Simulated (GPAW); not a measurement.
# Se K-edge XANES of TaSe2 (R3m), part 2 of 2

How does the Se K edge of TaSe2 (R3m) move when the bonds are compressed or stretched?

GPAW 26.7.0; X-ray absorption from dipole matrix elements to empty bands, plane-wave PAW LDA.

So far. Step 8 (Spectrum with XCH, Se atom 2): Against the first run the r.m.s. difference is 6 %. The highest intensity below 24 eV goes from 3.0 eV (1.69) to 2.8 eV (1.74).

## Step 10: Spectrum with XCH, Se atom 2

Changed against the first core-hole run: volume scale from 1 to 1.09.

Contents of xas.py:

```python
import numpy as np
from ase import Atoms
from ase.parallel import parprint, paropen
from gpaw import GPAW, PW, FermiDirac, Mixer, MixerDif, setup_paths
from gpaw.test import gen
setup_paths.insert(0, '.')
gen('Se', name='fch1s', xcname='LDA', corehole=(1, 0, 1), write_xml=True)
from gpaw.mpi import world
world.barrier()

atoms = Atoms('Ta3Se6',
    cell=[[0, 6.18859186, 0],
     [5.35947777, 3.09429593, 0],
     [-1.78649259, -1.03143198, -6.93566676]],
    scaled_positions=[[0, 0.00006207, 0.00018621],
     [0.33333333, 0.3333954, 0.00018621],
     [0.66666667, 0.66672874, 0.00018621],
     [0, 0.41582894, 0.24748682],
     [0.33333333, 0.74916227, 0.24748682],
     [0.66666667, 0.08249561, 0.24748682],
     [0, 0.25110899, 0.75332697],
     [0.33333333, 0.58444232, 0.75332697],
     [0.66666667, 0.91777566, 0.75332697]],
    pbc=True)
atoms.calc = calc = GPAW(legacy_gpaw=True, mode=PW(430), xc='LDA', setups={3: 'fch1s'},
    kpts={'size': (3, 3, 3), 'gamma': True}, occupations=FermiDirac(0.1),
    charge=-1, mixer=Mixer(0.1, 5, 50), maxiter=150,
    convergence={'density': 0.0001}, txt='scf.txt')
energy = atoms.get_potential_energy() + calc.get_reference_energy()
ef = calc.get_fermi_level()
out = dict(energy=energy, fermi=ef, forces=atoms.get_forces().tolist())
parprint(f'all-electron energy {energy:.4f} eV, Fermi level {ef:.4f} eV')
ev = np.array([[calc.get_eigenvalues(k, s) for k in range(len(calc.get_ibz_k_points()))] for s in range(calc.get_number_of_spins())])
out['homo'], out['lumo'], out['counts'] = ev[ev < ef].max(), ev[ev > ef].min(), sorted(set((ev < ef).sum((0, 2)).tolist()))
out['filled'] = (ev[:, 0] < ef).sum(1).tolist()

from ase.units import Ha
from gpaw.xas import dipole_matrix_elements
nb = int(calc.get_number_of_electrons() / 2) + 154
top, nb = nb, nb + 8 + nb // 12
nscf = calc.fixed_density(kpts={'size': (4, 4, 3), 'gamma': True}, nbands=nb,
    convergence={'bands': top, 'eigenstates': 1e-5}, maxiter=60, txt='nscf.txt')
cell = atoms.cell.array
ops = [cell.T @ U.T @ np.linalg.inv(cell.T) for U in nscf.wfs.kd.symmetry.op_scc]
E = np.arange(-6, 34, 0.1)
fwhm = np.interp(E, [4, 25], [2.33, 3.5])
Y, X, zero, highest = 0, 0, 1e9, 1e9
for spin in range(nscf.get_number_of_spins()):
    wfs = nscf.wfs
    A = dipole_matrix_elements(wfs.setups[3])
    eps = np.zeros((wfs.kd.nibzkpts, nb))
    d = np.zeros((3, A.shape[1], wfs.kd.nibzkpts, nb), complex)
    for kpt in wfs.kpt_u:
        if kpt.s == spin and 3 in kpt.P_ani:
            eps[kpt.k] = kpt.eps_n * Ha
            d[:, :, kpt.k] = (kpt.weight * wfs.nspins / 2) ** 0.5 * np.inner(A, kpt.P_ani[3])
    world.sum(eps)
    world.sum(d)
    T = np.einsum('amkn,bmkn->abkn', d, d.conj()).real
    T = sum(np.einsum('ai,ijkn,bj->abkn', R, T, R) for R in ops) / len(ops)
    empty = eps > ef
    zero, highest = min(zero, eps[empty].min()), min(highest, eps[:, top - 1].min())
    lines = [(eps, T, empty)] if spin == 0 else lines + [(eps, T, empty)]
for eps, T, empty in lines:
    f = np.einsum('aakn->akn', T).reshape(3, -1)
    x = eps.ravel() - zero
    w = np.interp(x, E, fwhm) / 2.35482
    g = np.exp(-0.5 * ((E[:, None] - x) / w) ** 2) / (w * (2 * np.pi) ** 0.5)
    Y = Y + (f * empty.ravel()) @ g.T
    X = X + (f * ~empty.ravel()) @ g.T
out.update(E=E.round(2).tolist(), xas=Y.tolist(), xes=X.tolist(), zero=zero, valid=highest - zero, nk=len(eps), nb=nb)
for i in range(0, len(E), 10):
    parprint(f'{E[i]:7.2f}', *(f'{v:10.3e}' for v in Y[:, i]))
import json
with paropen('out.json', 'w') as f:
    json.dump(out, f)
```

Launch:

```console
$ OMP_NUM_THREADS=1 mpirun -n 2 gpaw python xas.py
```

It took 7.2 min on 2 MPI ranks of Arm Neoverse V1, shared host; peak memory 0.58 GiB.

```csv
E (eV),first run,this run
-2.0,0.01,0.01
-1.0,0.03,0.03
0.0,0.12,0.16
1.0,0.47,0.67
2.0,1.26,1.52
3.0,1.69,1.71
4.0,1.35,1.21
5.0,0.89,0.80
6.0,0.71,0.71
7.0,0.81,0.85
8.0,1.02,1.07
9.0,1.15,1.21
10.0,1.24,1.33
11.0,1.34,1.38
12.0,1.33,1.26
13.0,1.19,1.03
14.0,0.98,0.82
15.0,0.83,0.72
16.0,0.76,0.72
17.0,0.77,0.76
18.0,0.80,0.79
19.0,0.82,0.82
20.0,0.82,0.85
21.0,0.83,0.89
22.0,0.86,0.95
23.0,0.90,1.00
24.0,0.95,1.01
25.0,0.98,0.99
26.0,0.98,0.96
27.0,0.96,0.94
28.0,0.94,0.94
29.0,0.92,0.97
30.0,0.92,1.00
31.0,0.93,1.04
32.0,0.96,1.08
```

The scaled spectrum changes by 9 % r.m.s. The highest intensity below 24 eV goes from 3.0 eV (1.69) to 2.6 eV (1.76).

The photon energy of the zero moves by +0.01 eV.

## Step 11: The volumes side by side

```csv
volume,nearest distance (Å),shift of the zero (eV),maximum 1 (eV above own zero),maximum 2 (eV above own zero),maximum 3 (eV above own zero)
0.97,2.580,-0.00,3.0,11.8,26.2
1,2.607,+0.00,3.0,11.4,25.4
1.06,2.658,+0.01,2.8,11.0,24.4
1.09,2.683,+0.01,2.6,10.8,23.8
```

The curves, each shifted by its zero's change so that they share one photon-energy axis, counted from the zero at V × 1:

```csv
E (eV),V × 0.97,V × 1,V × 1.06,V × 1.09
-2.0,0.01,0.01,0.01,0.00
-1.0,0.03,0.03,0.03,0.03
0.0,0.11,0.12,0.14,0.16
1.0,0.41,0.47,0.60,0.67
2.0,1.17,1.26,1.44,1.52
3.0,1.67,1.69,1.71,1.71
4.0,1.39,1.35,1.26,1.21
5.0,0.93,0.89,0.82,0.80
6.0,0.71,0.71,0.71,0.71
7.0,0.80,0.81,0.84,0.85
8.0,1.00,1.02,1.05,1.07
9.0,1.14,1.15,1.19,1.21
10.0,1.21,1.24,1.30,1.33
11.0,1.31,1.34,1.37,1.38
12.0,1.34,1.33,1.29,1.26
13.0,1.23,1.19,1.09,1.03
14.0,1.04,0.98,0.88,0.83
15.0,0.87,0.83,0.75,0.72
16.0,0.79,0.76,0.73,0.72
17.0,0.78,0.77,0.76,0.76
18.0,0.81,0.80,0.79,0.79
19.0,0.83,0.82,0.81,0.82
20.0,0.82,0.82,0.83,0.85
21.0,0.82,0.83,0.87,0.89
22.0,0.84,0.86,0.92,0.95
23.0,0.87,0.90,0.97,1.00
24.0,0.92,0.95,1.00,1.01
25.0,0.96,0.98,1.00,0.99
26.0,0.98,0.98,0.97,0.96
27.0,0.97,0.96,0.94,0.94
28.0,0.95,0.94,0.93,0.94
29.0,0.93,0.92,0.94,0.97
30.0,0.92,0.92,0.97,1.00
31.0,0.91,0.93,1.00,1.04
32.0,0.92,0.96,1.04,1.08
```

## Step 12: Results

| Quantity | Value |
| --- | --- |
| absorber and edge | Se K, atom 2 of the ground-state input (counted from 1) |
| surroundings | 3 Ta at 2.61 Å (pyramidal, site symmetry 3m) |
| highest intensity below 24 eV | 3.0 eV above the zero, height 1.69 |

From V × 0.97 to V × 1.09 the nearest distance grows by 0.102 Å and the zero moves by +0.01 eV. Above their own zero, the maxima move from 3.0 to 2.6 eV, from 11.8 to 10.8 eV and from 26.2 to 23.8 eV. The one highest in energy moves most, in the direction that the rule ΔE·R² ≈ constant for scattering resonances gives. The Se K edge of atom 2, with 3 Ta at 2.61 Å (pyramidal, site symmetry 3m), has its highest intensity of the first 24 eV at 3.0 eV above the zero, 1.7 times the mean level of the first 20 eV (Gaussian full width 2.33 eV up to 4 eV, rising linearly to 3.5 eV at 25 eV). At the Se K edge of atom 2 polarisation matters most near 2.2 eV, where the curves differ by 0.7 on this scale. The script folds with a Gaussian, whereas the core hole's own line is a Lorentzian, so the onset is too steep and the first peak too high. The primitive cell holds an odd number of electrons, so a spin-paired run has to come out metallic; that is right for a metal, but some such compounds are magnetic or distorted insulators. The crystal has 2 inequivalent Se sites and not all are shown here, while a measurement adds them all. The holes are only 6.0 Å apart, so the shape is probably not converged with cell size; no larger cell was run here. The structure is a computed Materials Project entry and may be a hypothetical form.

[Logs are printed without paths, hosts, clocks, repeated set-up lines and the standing remarks that a program may print on its own settings, such as how far it seeks lower states.]

[Hosts, paths, dates, database ids (printed as entryN), source tags and the programs' standing remarks are cut or masked in the printed files.]

[Lists of maxima count a maximum above −3 eV only where it reaches 4 % of the highest in the window and stands out from its surroundings by 2 % of it (1.5 % where it reaches 55 %); shoulders and weaker maxima are passed over, and of the rest the first, up to two pre-edge ones and the few strongest are named.]
